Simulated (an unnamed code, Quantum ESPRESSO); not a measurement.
# BeS (F-43m): what a setting does to the phonons, part 3 of 5

Which settings are enough for the phonons of BeS (F-43m)?

Quantum ESPRESSO 7.5; DFT LDA, scalar-relativistic, plane waves, PseudoDojo norm-conserving pseudopotentials.

So far, mean static dielectric tensor (ions relaxed, fixed cell): step 6 (zone-centre analysis) 7.18. The relaxed cell has a = 4.796 Å (conventional setting).

The database entry behind the starting cell differs from later determinations by our own check (0.1 to 0.3 % short, probably kX units), so it need not match the best structure at ambient conditions.

**10. Linear response at Γ, alpha_mix 0.5**

It starts from a fresh copy of the ground state of step 4.

ph.in reads:

```
phonons
 &inputph
    prefix='x',
    outdir='./tmp',
    fildyn='s.dyn',
    tr2_ph=1.0d-18,
    epsil=.true.,
    alpha_mix(1)=0.5,
    niter_ph=60,
 /
0.000000000 0.000000000 0.000000000
```

Launch:

```
$ OMP_NUM_THREADS=1 mpirun -n 4 ph.x -nk 4 -in ph.in > ph.out
```

Output:

```text
[banners, grids, parts of the stress and lines that vanish by symmetry left out]
[banner, memory and clock lines left out]
Program PHONON v.7.5

[...]
Exchange-correlation= PW
                           (   1   4   0   0   0   0   0)
[...]
kinetic-energy cut-off    =      88.0000  Ry
     charge density cut-off    =     352.0000  Ry
     convergence threshold     =      1.0E-18
[...]
Exchange-correlation= PW
                           (   1   4   0   0   0   0   0)
[...]
q = (   0.0000000   0.0000000   0.0000000 )
     25 Sym.Ops. (with q -> -q+G )
     G cutoff =  366.1539  (  20827 G-vectors)     FFT grid: ( 40, 40, 40)
     number of k points=    29
[...]
Mode symmetry, T_d (-43m)  point group:
[...]
Dielectric constant
[...]
End of electric fields calculation
          Dielectric constant in cartesian axis
          (       5.467147196       0.000000000       0.000000000 )
[...]
Ey  (        0.00000        1.53988       -0.00000 )
      Ez  (       -0.00000        0.00000        1.53988 )
           atom    2  S     Mean Z*:       -1.54892
      Ex  (       -1.54892       -0.00000       -0.00000 )
      Ey  (       -0.00000       -1.54892       -0.00000 )
      Ez  (       -0.00000       -0.00000       -1.54892 )
          Effective charges Sum: Mean:       -0.00904
[...]
Effective charges (d Force / dE) in cartesian axis with asr applied:
           atom    1  Be    Mean Z*:        1.54440
[...]
atom    2  S     Mean Z*:       -1.54440
[...]
q = (    0.000000000   0.000000000   0.000000000 )
[...]
freq (    1) =       0.044540 [THz] =       1.485679 [cm-1]
     freq (    2) =       0.044540 [THz] =       1.485679 [cm-1]
     freq (    3) =       0.044540 [THz] =       1.485679 [cm-1]
     freq (    4) =      17.795907 [THz] =     593.607551 [cm-1]
     freq (    5) =      17.795907 [THz] =     593.607551 [cm-1]
     freq (    6) =      17.795907 [THz] =     593.607551 [cm-1]
[...]
Mode symmetry, T_d (-43m)  point group:
     freq (   1-   3) =          1.5  [cm-1]   --> T_2  G_15 P_4   I+R
     freq (   4-   6) =        593.6  [cm-1]   --> T_2  G_15 P_4   I+R
```

On 4 MPI ranks of Arm Neoverse N1, shared host.

The highest optical mode without the LO-TO term lies at 593.6 cm⁻¹, +0.0 from the run before; 25 response iterations.

**11. Linear response at Γ, alpha_mix 0.7**

It starts from a fresh copy of the ground state of step 4.

ph.in: that of step 10 with these lines changed.

```diff
@@ -7,3 +7,3 @@
     epsil=.true.,
-    alpha_mix(1)=0.5,
+    alpha_mix(1)=0.7,
     niter_ph=60,
```

Output:

```text
[banners, grids, parts of the stress and lines that vanish by symmetry left out]
[banner, memory and clock lines left out]
Program PHONON v.7.5

[...]
Exchange-correlation= PW
                           (   1   4   0   0   0   0   0)
[...]
kinetic-energy cut-off    =      88.0000  Ry
     charge density cut-off    =     352.0000  Ry
     convergence threshold     =      1.0E-18
[...]
Exchange-correlation= PW
                           (   1   4   0   0   0   0   0)
[...]
q = (   0.0000000   0.0000000   0.0000000 )
     25 Sym.Ops. (with q -> -q+G )
     G cutoff =  366.1539  (  20827 G-vectors)     FFT grid: ( 40, 40, 40)
     number of k points=    29
[...]
Mode symmetry, T_d (-43m)  point group:
[...]
Dielectric constant
[...]
End of electric fields calculation
          Dielectric constant in cartesian axis
          (       5.467147296       0.000000000       0.000000000 )
[...]
Ey  (        0.00000        1.53988        0.00000 )
      Ez  (        0.00000        0.00000        1.53988 )
           atom    2  S     Mean Z*:       -1.54892
      Ex  (       -1.54892        0.00000       -0.00000 )
      Ey  (       -0.00000       -1.54892        0.00000 )
      Ez  (        0.00000        0.00000       -1.54892 )
          Effective charges Sum: Mean:       -0.00905
[...]
Effective charges (d Force / dE) in cartesian axis with asr applied:
           atom    1  Be    Mean Z*:        1.54440
[...]
atom    2  S     Mean Z*:       -1.54440
[...]
q = (    0.000000000   0.000000000   0.000000000 )
[...]
freq (    1) =       0.072569 [THz] =       2.420645 [cm-1]
     freq (    2) =       0.072569 [THz] =       2.420645 [cm-1]
     freq (    3) =       0.072569 [THz] =       2.420645 [cm-1]
     freq (    4) =      17.795806 [THz] =     593.604206 [cm-1]
     freq (    5) =      17.795806 [THz] =     593.604206 [cm-1]
     freq (    6) =      17.795806 [THz] =     593.604206 [cm-1]
[...]
Mode symmetry, T_d (-43m)  point group:
     freq (   1-   3) =          2.4  [cm-1]   --> T_2  G_15 P_4   I+R
     freq (   4-   6) =        593.6  [cm-1]   --> T_2  G_15 P_4   I+R
```

Hardware: 4 MPI ranks.

The highest optical mode without the LO-TO term lies at 593.6 cm⁻¹, -0.0 from the run before; 22 response iterations.

**12. Linear response at Γ, alpha_mix 0.9**

It starts from a fresh copy of the ground state of step 4.

ph.in: that of step 11 with these lines changed.

```diff
@@ -7,3 +7,3 @@
     epsil=.true.,
-    alpha_mix(1)=0.7,
+    alpha_mix(1)=0.9,
     niter_ph=60,
```

Output:

```text
[banners, grids, parts of the stress and lines that vanish by symmetry left out]
[banner, memory and clock lines left out]
Program PHONON v.7.5

[...]
Exchange-correlation= PW
                           (   1   4   0   0   0   0   0)
[...]
kinetic-energy cut-off    =      88.0000  Ry
     charge density cut-off    =     352.0000  Ry
     convergence threshold     =      1.0E-18
[...]
Exchange-correlation= PW
                           (   1   4   0   0   0   0   0)
[...]
q = (   0.0000000   0.0000000   0.0000000 )
     25 Sym.Ops. (with q -> -q+G )
     G cutoff =  366.1539  (  20827 G-vectors)     FFT grid: ( 40, 40, 40)
     number of k points=    29
[...]
Mode symmetry, T_d (-43m)  point group:
[...]
Dielectric constant
[...]
End of electric fields calculation
          Dielectric constant in cartesian axis
          (       5.467147149       0.000000000       0.000000000 )
[...]
Ey  (       -0.00000        1.53987       -0.00000 )
      Ez  (       -0.00000        0.00000        1.53987 )
           atom    2  S     Mean Z*:       -1.54892
      Ex  (       -1.54892        0.00000        0.00000 )
      Ey  (        0.00000       -1.54892        0.00000 )
      Ez  (        0.00000        0.00000       -1.54892 )
          Effective charges Sum: Mean:       -0.00905
[...]
Effective charges (d Force / dE) in cartesian axis with asr applied:
           atom    1  Be    Mean Z*:        1.54440
[...]
atom    2  S     Mean Z*:       -1.54440
[...]
q = (    0.000000000   0.000000000   0.000000000 )
[...]
freq (    1) =       0.036380 [THz] =       1.213509 [cm-1]
     freq (    2) =       0.036380 [THz] =       1.213509 [cm-1]
     freq (    3) =       0.036380 [THz] =       1.213509 [cm-1]
     freq (    4) =      17.795861 [THz] =     593.606037 [cm-1]
     freq (    5) =      17.795861 [THz] =     593.606037 [cm-1]
     freq (    6) =      17.795861 [THz] =     593.606037 [cm-1]
[...]
Mode symmetry, T_d (-43m)  point group:
     freq (   1-   3) =          1.2  [cm-1]   --> T_2  G_15 P_4   I+R
     freq (   4-   6) =        593.6  [cm-1]   --> T_2  G_15 P_4   I+R
```

Hardware: 4 MPI ranks.

The highest optical mode without the LO-TO term lies at 593.6 cm⁻¹, +0.0 from the run before; 21 response iterations.

**13. The series together: alpha_mix**

No sum rule. Series, by row:

```tsv
alpha_mix	mode 1 (cm⁻¹)	mode 2 (cm⁻¹)	mode 3 (cm⁻¹)	mode 4 (cm⁻¹)	mode 5 (cm⁻¹)	mode 6 (cm⁻¹)	mean ε∞	pressure (GPa)
0.1	-1.8	-1.8	-1.8	593.6	593.6	593.6	5.467	-0.01
0.3	-0.96	-0.96	-0.96	593.6	593.6	593.6	5.467	-0.01
0.5	1.49	1.49	1.49	593.6	593.6	593.6	5.467	-0.01
0.7	2.42	2.42	2.42	593.6	593.6	593.6	5.467	-0.01
0.9	1.21	1.21	1.21	593.6	593.6	593.6	5.467	-0.01
```

**14. Ground state, k mesh 2×2×2**

The response is a sum over the zone, so the k mesh is scanned at a fixed cell.

scf.in reads:

```
 &control
    calculation='scf',
    prefix='x',
    outdir='./tmp',
    pseudo_dir='./pseudo',
    tprnfor=.true.,
    tstress=.true.,
 /
 &system
    ibrav=0,
    nat=2,
    ntyp=2,
    ecutwfc=88.0,
    occupations='fixed',
    nbnd=7,
 /
 &electrons
    conv_thr=1.0d-12,
    mixing_beta=0.7,
    electron_maxstep=100,
 /
ATOMIC_SPECIES
 Be      9.0122  Be.upf
 S      32.0600  S.upf
CELL_PARAMETERS angstrom
    -2.397874952    0.000000000    2.397874952
     0.000000000    2.397874952    2.397874952
    -2.397874952    2.397874952    0.000000000
ATOMIC_POSITIONS crystal
 Be     0.000000000   0.000000000   0.000000000
 S      0.250000000   0.250000000   0.250000000
K_POINTS automatic
 2 2 2 0 0 0
```

Launch:

```
$ OMP_NUM_THREADS=1 mpirun -n 4 pw.x -nk 2 -in scf.in > scf.out
```

Output:

```text
[banners, grids, parts of the stress and lines that vanish by symmetry left out]
[banner, memory and clock lines left out]
Program PWSCF v.7.5

[...]
kinetic-energy cutoff     =      88.0000  Ry
     charge density cutoff     =     352.0000  Ry
     scf convergence threshold =      1.0E-12
[...]
Exchange-correlation= SLA  PW   NOGX NOGC
                           (   1   4   0   0   0   0   0)
[...]
24 Sym. Ops. (no inversion) found
[...]
number of k points=     3
[...]
End of self-consistent calculation
[...]
highest occupied, lowest unoccupied level (ev):     6.0945    8.6578
!    total energy              =     -49.82232422 Ry
[...]
convergence has been achieved in  11 iterations
[...]
atom    1 type  1   force =    -0.00000000   -0.00000000    0.00000000
     atom    2 type  2   force =     0.00000000    0.00000000   -0.00000000
     Total force =     0.000000     Total SCF correction =     0.000000
[...]
total   stress  (Ry/bohr**3)                   (kbar)     P=      119.21
[...]
XML data file, charge density, pseudopotentials, collected wavefunctions
```

**15. Linear response at Γ, k mesh 2×2×2**

It starts from a fresh copy of the ground state of step 14.

ph.in: that of step 12 with these lines changed.

```diff
@@ -7,4 +7,2 @@
     epsil=.true.,
-    alpha_mix(1)=0.9,
-    niter_ph=60,
  /
```

Launch:

```
$ OMP_NUM_THREADS=1 mpirun -n 4 ph.x -nk 2 -in ph.in > ph.out
```

Output:

```text
[banners, grids, parts of the stress and lines that vanish by symmetry left out]
[banner, memory and clock lines left out]
Program PHONON v.7.5

[...]
Exchange-correlation= PW
                           (   1   4   0   0   0   0   0)
[...]
kinetic-energy cut-off    =      88.0000  Ry
     charge density cut-off    =     352.0000  Ry
     convergence threshold     =      1.0E-18
[...]
Exchange-correlation= PW
                           (   1   4   0   0   0   0   0)
[...]
q = (   0.0000000   0.0000000   0.0000000 )
     25 Sym.Ops. (with q -> -q+G )
     G cutoff =  366.1539  (  10415 G-vectors)     FFT grid: ( 40, 40, 40)
     number of k points=     3
[...]
Mode symmetry, T_d (-43m)  point group:
[...]
Dielectric constant
[...]
End of electric fields calculation
          Dielectric constant in cartesian axis
          (      12.338323255       0.000000000       0.000000000 )
[...]
Ey  (       -0.00000        1.44873        0.00000 )
      Ez  (       -0.00000        0.00000        1.44873 )
           atom    2  S     Mean Z*:       -5.72929
      Ex  (       -5.72929       -0.00000        0.00000 )
      Ey  (        0.00000       -5.72929        0.00000 )
      Ez  (       -0.00000       -0.00000       -5.72929 )
          Effective charges Sum: Mean:       -4.28057
[...]
Effective charges (d Force / dE) in cartesian axis with asr applied:
           atom    1  Be    Mean Z*:        3.58901
[...]
atom    2  S     Mean Z*:       -3.58901
[...]
q = (    0.000000000   0.000000000   0.000000000 )
[...]
freq (    1) =       0.081711 [THz] =       2.725591 [cm-1]
     freq (    2) =       0.081711 [THz] =       2.725591 [cm-1]
     freq (    3) =       0.081711 [THz] =       2.725591 [cm-1]
     freq (    4) =      17.929083 [THz] =     598.049830 [cm-1]
     freq (    5) =      17.929083 [THz] =     598.049830 [cm-1]
     freq (    6) =      17.929083 [THz] =     598.049830 [cm-1]
[...]
Mode symmetry, T_d (-43m)  point group:
     freq (   1-   3) =          2.7  [cm-1]   --> T_2  G_15 P_4   I+R
     freq (   4-   6) =        598.0  [cm-1]   --> T_2  G_15 P_4   I+R
```

Hardware: 4 MPI ranks.

**16. Self-consistent run for the response, k mesh 3×3×3**

scf.in: that of step 14 with these lines changed.

```diff
@@ -32,2 +32,2 @@
 K_POINTS automatic
- 2 2 2 0 0 0
+ 3 3 3 0 0 0
```

Launch:

```
$ OMP_NUM_THREADS=1 mpirun -n 4 pw.x -nk 4 -in scf.in > scf.out
```

Output:

```text
[banners, grids, parts of the stress and lines that vanish by symmetry left out]
[banner, memory and clock lines left out]
Program PWSCF v.7.5

[...]
kinetic-energy cutoff     =      88.0000  Ry
     charge density cutoff     =     352.0000  Ry
     scf convergence threshold =      1.0E-12
[...]
Exchange-correlation= SLA  PW   NOGX NOGC
                           (   1   4   0   0   0   0   0)
[...]
24 Sym. Ops. (no inversion) found
[...]
number of k points=     4
[...]
End of self-consistent calculation
[...]
highest occupied, lowest unoccupied level (ev):     5.8394    9.3873
!    total energy              =     -49.92272238 Ry
[...]
convergence has been achieved in  11 iterations
[...]
atom    1 type  1   force =     0.00000000    0.00000000   -0.00000000
     atom    2 type  2   force =    -0.00000000   -0.00000000   -0.00000000
     Total force =     0.000000     Total SCF correction =     0.000000
[...]
total   stress  (Ry/bohr**3)                   (kbar)     P=       23.68
[...]
XML data file, charge density, pseudopotentials, collected wavefunctions
```

**17. Zone-centre response, k mesh 3×3×3**

It starts from a fresh copy of the ground state of step 16.

ph.in is that of step 15.

Launch:

```
$ OMP_NUM_THREADS=1 mpirun -n 4 ph.x -nk 4 -in ph.in > ph.out
```

Output:

```text
[banners, grids, parts of the stress and lines that vanish by symmetry left out]
[banner, memory and clock lines left out]
Program PHONON v.7.5

[...]
Exchange-correlation= PW
                           (   1   4   0   0   0   0   0)
[...]
kinetic-energy cut-off    =      88.0000  Ry
     charge density cut-off    =     352.0000  Ry
     convergence threshold     =      1.0E-18
[...]
Exchange-correlation= PW
                           (   1   4   0   0   0   0   0)
[...]
q = (   0.0000000   0.0000000   0.0000000 )
     25 Sym.Ops. (with q -> -q+G )
     G cutoff =  366.1539  (  20827 G-vectors)     FFT grid: ( 40, 40, 40)
     number of k points=     4
[...]
Mode symmetry, T_d (-43m)  point group:
[...]
Dielectric constant
[...]
End of electric fields calculation
          Dielectric constant in cartesian axis
          (       7.888192647      -0.000000000      -0.000000000 )
[...]
Ey  (        0.00000        1.48783       -0.00000 )
      Ez  (        0.00000       -0.00000        1.48783 )
           atom    2  S     Mean Z*:       -2.86913
      Ex  (       -2.86913        0.00000        0.00000 )
      Ey  (        0.00000       -2.86913       -0.00000 )
      Ez  (        0.00000       -0.00000       -2.86913 )
          Effective charges Sum: Mean:       -1.38130
[...]
Effective charges (d Force / dE) in cartesian axis with asr applied:
           atom    1  Be    Mean Z*:        2.17848
[...]
atom    2  S     Mean Z*:       -2.17848
[...]
q = (    0.000000000   0.000000000   0.000000000 )
[...]
freq (    1) =       0.068864 [THz] =       2.297043 [cm-1]
     freq (    2) =       0.068864 [THz] =       2.297043 [cm-1]
     freq (    3) =       0.068864 [THz] =       2.297043 [cm-1]
     freq (    4) =      17.882255 [THz] =     596.487809 [cm-1]
     freq (    5) =      17.882255 [THz] =     596.487809 [cm-1]
     freq (    6) =      17.882255 [THz] =     596.487809 [cm-1]
[...]
Mode symmetry, T_d (-43m)  point group:
     freq (   1-   3) =          2.3  [cm-1]   --> T_2  G_15 P_4   I+R
     freq (   4-   6) =        596.5  [cm-1]   --> T_2  G_15 P_4   I+R
```

**18. Self-consistent run for the response, k mesh 4×4×4**

scf.in: that of step 16 with these lines changed.

```diff
@@ -32,2 +32,2 @@
 K_POINTS automatic
- 3 3 3 0 0 0
+ 4 4 4 0 0 0
```

Launch:

```
$ OMP_NUM_THREADS=1 mpirun -n 4 pw.x -nk 4 -in scf.in > scf.out
```

Output:

```text
[banners, grids, parts of the stress and lines that vanish by symmetry left out]
[banner, memory and clock lines left out]
Program PWSCF v.7.5

[...]
kinetic-energy cutoff     =      88.0000  Ry
     charge density cutoff     =     352.0000  Ry
     scf convergence threshold =      1.0E-12
[...]
Exchange-correlation= SLA  PW   NOGX NOGC
                           (   1   4   0   0   0   0   0)
[...]
24 Sym. Ops. (no inversion) found
[...]
number of k points=     8
[...]
End of self-consistent calculation
[...]
highest occupied, lowest unoccupied level (ev):     5.7800    8.5915
!    total energy              =     -49.93830949 Ry
[...]
convergence has been achieved in  10 iterations
[...]
atom    1 type  1   force =    -0.00000000    0.00000000   -0.00000000
     atom    2 type  2   force =    -0.00000000    0.00000000   -0.00000000
     Total force =     0.000000     Total SCF correction =     0.000000
[...]
total   stress  (Ry/bohr**3)                   (kbar)     P=        5.93
[...]
XML data file, charge density, pseudopotentials, collected wavefunctions
```

**19. Zone-centre response, k mesh 4×4×4**

It starts from a fresh copy of the ground state of step 18.

ph.in is that of step 17.

Launch:

```
$ OMP_NUM_THREADS=1 mpirun -n 4 ph.x -nk 4 -in ph.in > ph.out
```

Output:

```text
[banners, grids, parts of the stress and lines that vanish by symmetry left out]
[banner, memory and clock lines left out]
Program PHONON v.7.5

[...]
Exchange-correlation= PW
                           (   1   4   0   0   0   0   0)
[...]
kinetic-energy cut-off    =      88.0000  Ry
     charge density cut-off    =     352.0000  Ry
     convergence threshold     =      1.0E-18
[...]
Exchange-correlation= PW
                           (   1   4   0   0   0   0   0)
[...]
q = (   0.0000000   0.0000000   0.0000000 )
     25 Sym.Ops. (with q -> -q+G )
     G cutoff =  366.1539  (  20827 G-vectors)     FFT grid: ( 40, 40, 40)
     number of k points=     8
[...]
Mode symmetry, T_d (-43m)  point group:
[...]
Dielectric constant
[...]
End of electric fields calculation
          Dielectric constant in cartesian axis
          (       6.468699130       0.000000000       0.000000000 )
[...]
Ey  (       -0.00000        1.51641       -0.00000 )
      Ez  (       -0.00000       -0.00000        1.51641 )
           atom    2  S     Mean Z*:       -2.01425
      Ex  (       -2.01425        0.00000        0.00000 )
      Ey  (        0.00000       -2.01425       -0.00000 )
      Ez  (        0.00000       -0.00000       -2.01425 )
          Effective charges Sum: Mean:       -0.49784
[...]
Effective charges (d Force / dE) in cartesian axis with asr applied:
           atom    1  Be    Mean Z*:        1.76533
[...]
atom    2  S     Mean Z*:       -1.76533
[...]
q = (    0.000000000   0.000000000   0.000000000 )
[...]
freq (    1) =       0.078135 [THz] =       2.606292 [cm-1]
     freq (    2) =       0.078135 [THz] =       2.606292 [cm-1]
     freq (    3) =       0.078135 [THz] =       2.606292 [cm-1]
     freq (    4) =      17.833581 [THz] =     594.864225 [cm-1]
     freq (    5) =      17.833581 [THz] =     594.864225 [cm-1]
     freq (    6) =      17.833581 [THz] =     594.864225 [cm-1]
[...]
Mode symmetry, T_d (-43m)  point group:
     freq (   1-   3) =          2.6  [cm-1]   --> T_2  G_15 P_4   I+R
     freq (   4-   6) =        594.9  [cm-1]   --> T_2  G_15 P_4   I+R
```

**20. Self-consistent run for the response, k mesh 6×6×6**

scf.in: that of step 18 with these lines changed.

```diff
@@ -32,2 +32,2 @@
 K_POINTS automatic
- 4 4 4 0 0 0
+ 6 6 6 0 0 0
```

Launch:

```
$ OMP_NUM_THREADS=1 mpirun -n 4 pw.x -nk 4 -in scf.in > scf.out
```

Output:

```text
[banners, grids, parts of the stress and lines that vanish by symmetry left out]
[banner, memory and clock lines left out]
Program PWSCF v.7.5

[...]
kinetic-energy cutoff     =      88.0000  Ry
     charge density cutoff     =     352.0000  Ry
     scf convergence threshold =      1.0E-12
[...]
Exchange-correlation= SLA  PW   NOGX NOGC
                           (   1   4   0   0   0   0   0)
[...]
24 Sym. Ops. (no inversion) found
[...]
number of k points=    16
[...]
End of self-consistent calculation
[...]
highest occupied, lowest unoccupied level (ev):     5.7583    8.5873
!    total energy              =     -49.94223133 Ry
[...]
convergence has been achieved in  10 iterations
[...]
atom    1 type  1   force =     0.00000000    0.00000000   -0.00000000
     atom    2 type  2   force =    -0.00000000    0.00000000   -0.00000000
     Total force =     0.000000     Total SCF correction =     0.000000
[...]
total   stress  (Ry/bohr**3)                   (kbar)     P=        0.36
[...]
XML data file, charge density, pseudopotentials, collected wavefunctions
```

Hardware: 4 MPI ranks.

[end of part 3 of 5]

[Host names and launcher messages were left out of these logs when they were recorded.]

[Logs are printed without paths, hosts, clocks, repeated set-up lines and the standing remarks that a program may print on its own settings, such as how far it seeks lower states.]

[Hosts, paths, dates, database ids (printed as entryN), source tags and the programs' standing remarks are cut or masked in the printed files.]
